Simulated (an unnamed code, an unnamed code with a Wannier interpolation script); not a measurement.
# Calculated records

```cif
data_alho2
_symmetry_space_group_name_H-M 'Pmn2_1'
_symmetry_Int_Tables_number 31
_cell_length_a 2.8320
_cell_length_b 4.2242
_cell_length_c 4.7125
_cell_angle_alpha 90.000
_cell_angle_beta 90.000
_cell_angle_gamma 90.000
_cell_volume 56.38
loop_
_atom_site_label
_atom_site_type_symbol
_atom_site_symmetry_multiplicity
_atom_site_Wyckoff_symbol
_atom_site_fract_x
_atom_site_fract_y
_atom_site_fract_z
_atom_site_occupancy
Al1 Al 2 a 0.00000 0.72510 0.00000 1
H1 H 2 a 0.00000 0.80020 0.48340 1
O1 O 2 a 0.00000 0.50130 0.65600 1
O2 O 2 a 0.00000 0.00080 0.35300 1
_calc_subject 'From a coarse GW mesh to bands everywhere: AlHO2 (Pmn2_1)'
_calc_method 'DFT, LDA, plane waves, PAW (and 3 further levels or steps)'
_calc_program 'unnamed code and the unnamed code with a Wannier interpolation script 0.2.0'
_calc_settings_of_one_run 'cutoff 420 eV, 6×4×4 k-mesh, smearing width 0.02 eV, default PAW'
_calc_cost '3 runs, 9.7 min in all on 4 threads of Arm Neoverse V1, shared host (the runs of this entry)'
_calc_notes 'The cell and positions come from the Crystallography Open Database and are kept as given unless a step says otherwise. Bands and cutoff are finite, so the gap is not at the basis limit. The miss can reach some tenths of an eV and take either sign; the mesh is an error of its own. Above the frozen window of the model the interpolated levels need not meet the computed ones, even at points of the mesh. The 6×4×4 mesh is coarse for this cell (its supercell is 17 Å along the shortest edge). The RPA ε∞ on it, from the LDA start, is 2.98, 3.10 and 3.24; such meshes misread the long-range screening, most where the gap is narrow.'
_calc_lda_gap '5.97 eV'
_calc_g0w0_gap_over_the_zone '8.67 eV, direct'
_calc_least_direct_g0w0_gap_in_the_model '8.67 eV'
_calc_gw_settings '6×4×4 mesh, 212 empty bands, screening to 140 eV'
_calc_known_limits 'not at the basis limit; coarse k mesh'
```

[Paths, hosts, dates, memory and timing lines, banners, echoed tables and standing remarks are left out of the program output.]

[Logs are printed without paths, hosts, clocks, repeated set-up lines and the standing remarks that a program may print on its own settings, such as how far it seeks lower states.]

[Runs of the session that timed out or met a known fault of the program may be left out.]

[Hosts, paths, dates, database ids (printed as entryN), source tags and the programs' standing remarks are cut or masked in the printed files.]
